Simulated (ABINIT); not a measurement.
# KI (Pm-3m): a self-consistent loop beyond G0W0, cycle by cycle, part 3 of 3

Wanted: G0W0 and self-consistent gaps of KI (Pm-3m), with the cost of the cycles.

ABINIT 10.8.3; LDA and many-body steps on it, plane waves. Known limits of the many-body steps: not at the basis limit; no spin-orbit coupling; coarse k mesh.

So far. Step 10 (evGW, cycle 1): Against G0W0 in ABINIT (2×2×2 mesh, 60 bands, screening to 106.1 eV, Godby-Needs plasmon pole), the gap moves by +0.732 eV. Step 13 (evGW, cycle 2): Against the cycle before, the gap moves by +0.054 eV.

## Step 15: Screening, 2×2×2 mesh, 60 bands, screening to 106.1 eV

This step: RPA screening on LDA from quasiparticle energies, plane waves, norm-conserving pseudopotentials.

Contents of run.abi:

```
acell 3*1.0 Angstrom
rprim 
  4.291196660000 0.000000000000 0.000000000000
  0.000000000000 4.291196660000 0.000000000000
  0.000000000000 0.000000000000 4.291196660000
ntypat 2
znucl 19 53
natom 2
typat 1 2
xred 
  0.000000000000 0.000000000000 0.000000000000
  0.500000000000 0.500000000000 0.500000000000
pp_dirpath "pseudos"
pseudos "K.upf, I.upf"
ecut 32
ngkpt 2 2 2
nshiftk 1
shiftk 0 0 0
kptopt 1
chksymbreak 0
istwfk *1
occopt 1
irdwfk 1
optdriver 3
nband 60
ecuteps 3.9
inclvkb 2
awtr 1
symchi 1
irdqps 1
gwcalctyp 10
nqptdm 3
qptdm 
  0.5000000000 0.0000000000 0.0000000000
  0.5000000000 0.5000000000 0.0000000000
  0.5000000000 0.5000000000 0.5000000000
indata_prefix "in"
outdata_prefix "out"
tmpdata_prefix "tmp"
```

Contents of mrgscr.stdin:

```
2
merged
q0_SCR
out_SCR
1
```

On the command line:

```
> OMP_NUM_THREADS=1 mpirun -n 4 abinit run.abi > log; mrgscr < mrgscr.stdin
```

Numbers of over 12 decimals in the logs are rounded to 6 here.

Output:

```text
.Version 10.8.3 of ABINIT. v10.8.2 released Aug 2026.

 Symmetries : space group Pm -3 m (#221); Bravais cP (primitive cubic)
[... echo of the input left out ...]
== DATASET  1 ==================================================================
-   mpi_nproc: 4, omp_nthreads: 1 (-1 if OMP is not activated)

--- !DatasetInfo
iteration_state: {dtset: 1, }
dimensions: {natom: 2, nkpt: 4, mband: 60, nsppol: 1, nspinor: 1, nspden: 1, mpw: 4636, }
cutoff_energies: {ecut:  32.0, pawecutdg:  -1.0, }
[...]
q-point number  1        q = ( 0.500000, 0.000000, 0.000000) [r.l.u.]
--------------------------------------------------------------------------------
[... chi0 elements left out ...]
  Average fulfillment of the sum rule on Im[epsilon] for q-point    2 :     88.11  [%]

--------------------------------------------------------------------------------
  q-point number  2        q = ( 0.500000, 0.500000, 0.000000) [r.l.u.]
--------------------------------------------------------------------------------
[... chi0 elements left out ...]
  Average fulfillment of the sum rule on Im[epsilon] for q-point    3 :     83.43  [%]

 [... 1 further q-points ...]
```

Wall time 4.6 s (4 MPI ranks of Arm Neoverse N1, shared host); peak memory 0.29 GiB; 18 s of CPU time.

Numbers from this step:

| Quantity | Value |
| --- | --- |
| plasma frequency | 16.71 eV |
| plane waves in the screening matrix | 179 |

This screening reads the quasiparticle levels of the cycle before.

## Step 16: evGW, cycle 3

This step: evGW on LDA, plane waves, norm-conserving pseudopotentials.

Changes to run.abi since step 15:

```diff
@@ -23,12 +23,10 @@
 irdwfk 1
-optdriver 3
+optdriver 4
 nband 60
-ecuteps 3.9
-inclvkb 2
-awtr 1
-symchi 1
-irdqps 1
 gwcalctyp 10
-nqptdm 3
-qptdm 
+ecutsigx 32
+symsigma 1
+nkptgw 4
+kptgw 
+  0.0000000000 0.0000000000 0.0000000000
   0.5000000000 0.0000000000 0.0000000000
@@ -36,2 +34,11 @@
   0.5000000000 0.5000000000 0.5000000000
+bdgw 
+  1 14
+  1 14
+  1 14
+  1 14
+ecuteps 3.9
+irdscr 1
+ppmodel 1
+irdqps 1
 indata_prefix "in"
```

On the command line:

```
> OMP_NUM_THREADS=1 mpirun -n 4 abinit run.abi > log
```

Output:

```text
.Version 10.8.3 of ABINIT. v10.8.2 released Aug 2026.

 Symmetries : space group Pm -3 m (#221); Bravais cP (primitive cubic)
[... echo of the input left out ...]
== DATASET  1 ==================================================================
-   mpi_nproc: 4, omp_nthreads: 1 (-1 if OMP is not activated)

--- !DatasetInfo
iteration_state: {dtset: 1, }
dimensions: {natom: 2, nkpt: 4, mband: 60, nsppol: 1, nspinor: 1, nspden: 1, mpw: 4636, }
cutoff_energies: {ecut:  32.0, pawecutdg:  -1.0, }
[...]
.  kptgw no:  2; Maximum DeltaE = (  -7.017  -0.022) for band index:  1
.  kptgw no:  3; Maximum DeltaE = (  -8.332  -0.019) for band index:  1
.  kptgw no:  4; Maximum DeltaE = (  -8.969  -0.043) for band index:  1

== END DATASET(S) ==============================================================
================================================================================

 -outvars: echo values of variables after computation  --------
           etotal      0.0000000000E+00
            nband          60
             nkpt           4
          spgroup         221
 [... the other variables as echoed above ...]

 Calculation completed.
```

Elapsed: 19 s, on 4 MPI ranks; peak memory 0.7 GiB.

This step gave:

- quasiparticle gap on the mesh: 5.650 eV
- gap of the density functional on the mesh: 2.984 eV
- k of the valence top: 0.5, 0.5, 0
- k of the conduction bottom: 0, 0, 0
- least direct quasiparticle gap on the computed points: 6.063 eV

Against the cycle before, the gap moves by +0.011 eV.

## Step 17: Screening, 2×2×2 mesh, 60 bands, screening to 106.1 eV

This step: RPA screening on LDA, plane waves, norm-conserving pseudopotentials.

Changes to run.abi since step 16:

```diff
@@ -23,22 +23,13 @@
 irdwfk 1
-optdriver 4
+optdriver 3
 nband 60
+ecuteps 3.9
+inclvkb 2
+awtr 1
+symchi 1
 gwcalctyp 10
-ecutsigx 32
-symsigma 1
-nkptgw 4
-kptgw 
-  0.0000000000 0.0000000000 0.0000000000
-  0.5000000000 0.0000000000 0.0000000000
-  0.5000000000 0.5000000000 0.0000000000
-  0.5000000000 0.5000000000 0.5000000000
-bdgw 
-  1 14
-  1 14
-  1 14
-  1 14
-ecuteps 3.9
-irdscr 1
-ppmodel 1
-irdqps 1
+mbpt_sciss 2.669 eV
+nqptdm 1
+qptdm 
+  0 0 0
 indata_prefix "in"
```

Output:

```text
.Version 10.8.3 of ABINIT. v10.8.2 released Aug 2026.

 Symmetries : space group Pm -3 m (#221); Bravais cP (primitive cubic)
[... echo of the input left out ...]
== DATASET  1 ==================================================================
-   mpi_nproc: 4, omp_nthreads: 1 (-1 if OMP is not activated)

--- !DatasetInfo
iteration_state: {dtset: 1, }
dimensions: {natom: 2, nkpt: 4, mband: 60, nsppol: 1, nspinor: 1, nspden: 1, mpw: 4636, }
cutoff_energies: {ecut:  32.0, pawecutdg:  -1.0, }
[...]
[... chi0 elements left out ...]
 For q-point:  0.000010 0.000020 0.000030
  dielectric constant =   3.6327
  dielectric constant without local fields =   4.1951

  Average fulfillment of the sum rule on Im[epsilon] for q-point    1 :     75.32  [%]
[... wings left out ...]
== END DATASET(S) ==============================================================
================================================================================

 -outvars: echo values of variables after computation  --------
           etotal      0.0000000000E+00
            nband          60
             nkpt           4
          spgroup         221
 [... the other variables as echoed above ...]

 Calculation completed.
```

The job ended after 4.7 s (4 MPI ranks; peak memory 0.35 GiB).

Numbers from this step:

```
ε∞ with local fields, on this mesh, along the program's q direction : 3.633
the same without local fields                                       : 4.195
plasma frequency                                                    : 16.71 eV
plane waves in the screening matrix                                 : 179
```

This screening uses the functional's bands under a rigid shift, the mean opening of the cycle before.

## Step 18: Screening, 2×2×2 mesh, 60 bands, screening to 106.1 eV

This step: RPA screening on LDA from quasiparticle energies, plane waves, norm-conserving pseudopotentials.

Changes to run.abi since step 17:

```diff
@@ -29,7 +29,9 @@
 symchi 1
+irdqps 1
 gwcalctyp 10
-mbpt_sciss 2.669 eV
-nqptdm 1
+nqptdm 3
 qptdm 
-  0 0 0
+  0.5000000000 0.0000000000 0.0000000000
+  0.5000000000 0.5000000000 0.0000000000
+  0.5000000000 0.5000000000 0.5000000000
 indata_prefix "in"
```

mrgscr.stdin is that of step 15.

On the command line:

```
> OMP_NUM_THREADS=1 mpirun -n 4 abinit run.abi > log; mrgscr < mrgscr.stdin
```

Output:

```text
.Version 10.8.3 of ABINIT. v10.8.2 released Aug 2026.

 Symmetries : space group Pm -3 m (#221); Bravais cP (primitive cubic)
[... echo of the input left out ...]
== DATASET  1 ==================================================================
-   mpi_nproc: 4, omp_nthreads: 1 (-1 if OMP is not activated)

--- !DatasetInfo
iteration_state: {dtset: 1, }
dimensions: {natom: 2, nkpt: 4, mband: 60, nsppol: 1, nspinor: 1, nspden: 1, mpw: 4636, }
cutoff_energies: {ecut:  32.0, pawecutdg:  -1.0, }
[...]
q-point number  1        q = ( 0.500000, 0.000000, 0.000000) [r.l.u.]
--------------------------------------------------------------------------------
[... chi0 elements left out ...]
  Average fulfillment of the sum rule on Im[epsilon] for q-point    2 :     88.63  [%]

--------------------------------------------------------------------------------
  q-point number  2        q = ( 0.500000, 0.500000, 0.000000) [r.l.u.]
--------------------------------------------------------------------------------
[... chi0 elements left out ...]
  Average fulfillment of the sum rule on Im[epsilon] for q-point    3 :     84.05  [%]

 [... 1 further q-points ...]
```

Run time: 4.6 s. Hardware: 4 MPI ranks; peak memory 0.29 GiB; 18 s of CPU time.

Numbers from this step:

```
plasma frequency                    : 16.71 eV
plane waves in the screening matrix : 179
```

This screening reads the quasiparticle levels of the cycle before.

## Step 19: evGW, cycle 4

This step: evGW on LDA, plane waves, norm-conserving pseudopotentials.

Changes to run.abi since step 18:

```diff
@@ -23,12 +23,10 @@
 irdwfk 1
-optdriver 3
+optdriver 4
 nband 60
-ecuteps 3.9
-inclvkb 2
-awtr 1
-symchi 1
-irdqps 1
 gwcalctyp 10
-nqptdm 3
-qptdm 
+ecutsigx 32
+symsigma 1
+nkptgw 4
+kptgw 
+  0.0000000000 0.0000000000 0.0000000000
   0.5000000000 0.0000000000 0.0000000000
@@ -36,2 +34,11 @@
   0.5000000000 0.5000000000 0.5000000000
+bdgw 
+  1 14
+  1 14
+  1 14
+  1 14
+ecuteps 3.9
+irdscr 1
+ppmodel 1
+irdqps 1
 indata_prefix "in"
```

On the command line:

```
> OMP_NUM_THREADS=1 mpirun -n 4 abinit run.abi > log
```

Output:

```text
.Version 10.8.3 of ABINIT. v10.8.2 released Aug 2026.

 Symmetries : space group Pm -3 m (#221); Bravais cP (primitive cubic)
[... echo of the input left out ...]
== DATASET  1 ==================================================================
-   mpi_nproc: 4, omp_nthreads: 1 (-1 if OMP is not activated)

--- !DatasetInfo
iteration_state: {dtset: 1, }
dimensions: {natom: 2, nkpt: 4, mband: 60, nsppol: 1, nspinor: 1, nspden: 1, mpw: 4636, }
cutoff_energies: {ecut:  32.0, pawecutdg:  -1.0, }
[...]
.  kptgw no:  2; Maximum DeltaE = (   0.820  -0.396) for band index:  1
.  kptgw no:  3; Maximum DeltaE = (   1.966  -0.821) for band index:  1
.  kptgw no:  4; Maximum DeltaE = (   2.406  -0.565) for band index:  1

== END DATASET(S) ==============================================================
================================================================================

 -outvars: echo values of variables after computation  --------
           etotal      0.0000000000E+00
            nband          60
             nkpt           4
          spgroup         221
 [... the other variables as echoed above ...]

 Calculation completed.
```

Wall time 19 s (4 MPI ranks); peak memory 0.7 GiB.

This step gave:

```yaml
quasiparticle_gap_on_the_mesh: 5.646 eV
gap_of_the_density_functional_on_the_mesh: 2.984 eV
k_of_the_valence_top: 0.5, 0.5, 0
k_of_the_conduction_bottom: 0, 0, 0
least_direct_quasiparticle_gap_on_the_computed_points: 6.06 eV
```

Against the cycle before, the gap moves by −0.004 eV.

## Step 20: The runs together

Times are wall times on 4 MPI ranks of Arm Neoverse N1, shared host, good to a factor of about two. A run's time includes the screening step that it read.

| run | mesh | bands | screening cutoff (eV) | DFT gap (eV) | gap on the mesh (eV) | direct (eV) | ε∞ used | time |
| --- | --- | --- | --- | --- | --- | --- | --- | --- |
| G0W0 | 2×2×2 | 60 | 106.1 | 2.984 | 4.853 | 5.262 | 4.80 | 12 s |
| evGW0, cycle 1 | 2×2×2 | 60 | 106.1 | 2.984 | 5.263 | 5.683 | 4.80 | 25 s |
| evGW0, cycle 2 | 2×2×2 | 60 | 106.1 | 2.984 | 5.144 | 5.557 | 4.80 | 25 s |
| evGW0, cycle 3 | 2×2×2 | 60 | 106.1 | 2.984 | 5.152 | 5.565 | 4.80 | 25 s |
| evGW, cycle 1 | 2×2×2 | 60 | 106.1 | 2.984 | 5.585 | 5.997 | 3.78 | 28 s |
| evGW, cycle 2 | 2×2×2 | 60 | 106.1 | 2.984 | 5.639 | 6.053 | 3.65 | 28 s |
| evGW, cycle 3 | 2×2×2 | 60 | 106.1 | 2.984 | 5.650 | 6.063 | 3.63 | 28 s |
| evGW, cycle 4 | 2×2×2 | 60 | 106.1 | 2.984 | 5.646 | 6.060 | 3.63 | 28 s |

## Step 21: Results

```json
{"G0W0": "4.853 eV", "evGW0, cycle 1": "5.263 eV", "evGW0, cycle 2": "5.144 eV", "evGW0, cycle 3": "5.152 eV", "evGW, cycle 1": "5.585 eV", "evGW, cycle 2": "5.639 eV", "evGW, cycle 3": "5.650 eV", "evGW, cycle 4": "5.646 eV", "known limits": "not at the basis limit; no spin-orbit coupling; coarse k mesh"}
```

What this shows: Only the bands that the input lists are updated; the others, empty or deep, keep the functional's energies or take a rigid shift. The evGW loop starts from the last levels of evGW0, so its cycles and time come on top of those. evGW0 ends at 5.15 eV, +0.30 eV from G0W0, after 3 cycles that took 57 s beside the first screening; the last moved the gap by 0.008 eV. evGW ends at 5.65 eV, +0.79 eV from G0W0, after 4 cycles that took 1.9 min beside the first screening; the last moved the gap by 0.004 eV. The first cycle of evGW0 takes the full correction, without the factor Z, so it overshoots the one-shot value. Bands and cutoff are finite, so the gap is not at the basis limit. The miss can reach some tenths of an eV and take either sign; the mesh is an error of its own. The 2×2×2 mesh is coarse for this cell, which bears on the long-range parts of exchange and screening. In the updated screening the q = 0 part is built from Kohn-Sham bands under a rigid shift, the other q from the quasiparticle levels. The many-body steps are scalar-relativistic: spin-orbit coupling is not in them.

[Paths, hosts, dates, memory and timing lines, banners, echoed tables and standing remarks are left out of the program output.]

[Logs are printed without paths, hosts, clocks, repeated set-up lines and the standing remarks that a program may print on its own settings, such as how far it seeks lower states.]

[Runs of the session that timed out or met a known fault of the program may be left out.]

[Hosts, paths, dates, database ids (printed as entryN), source tags and the programs' standing remarks are cut or masked in the printed files.]

[G0W0 gaps are taken among the corrected bands and points alone; a level outside them can change the order at an edge.]

[Where the unnamed code stands beside ABINIT at settings called matched, ABINIT's density can come from a denser mesh and the files from another edition; pairs whose starting gaps differed by over 0.03 eV were left out, so agreement reads better than it is.]
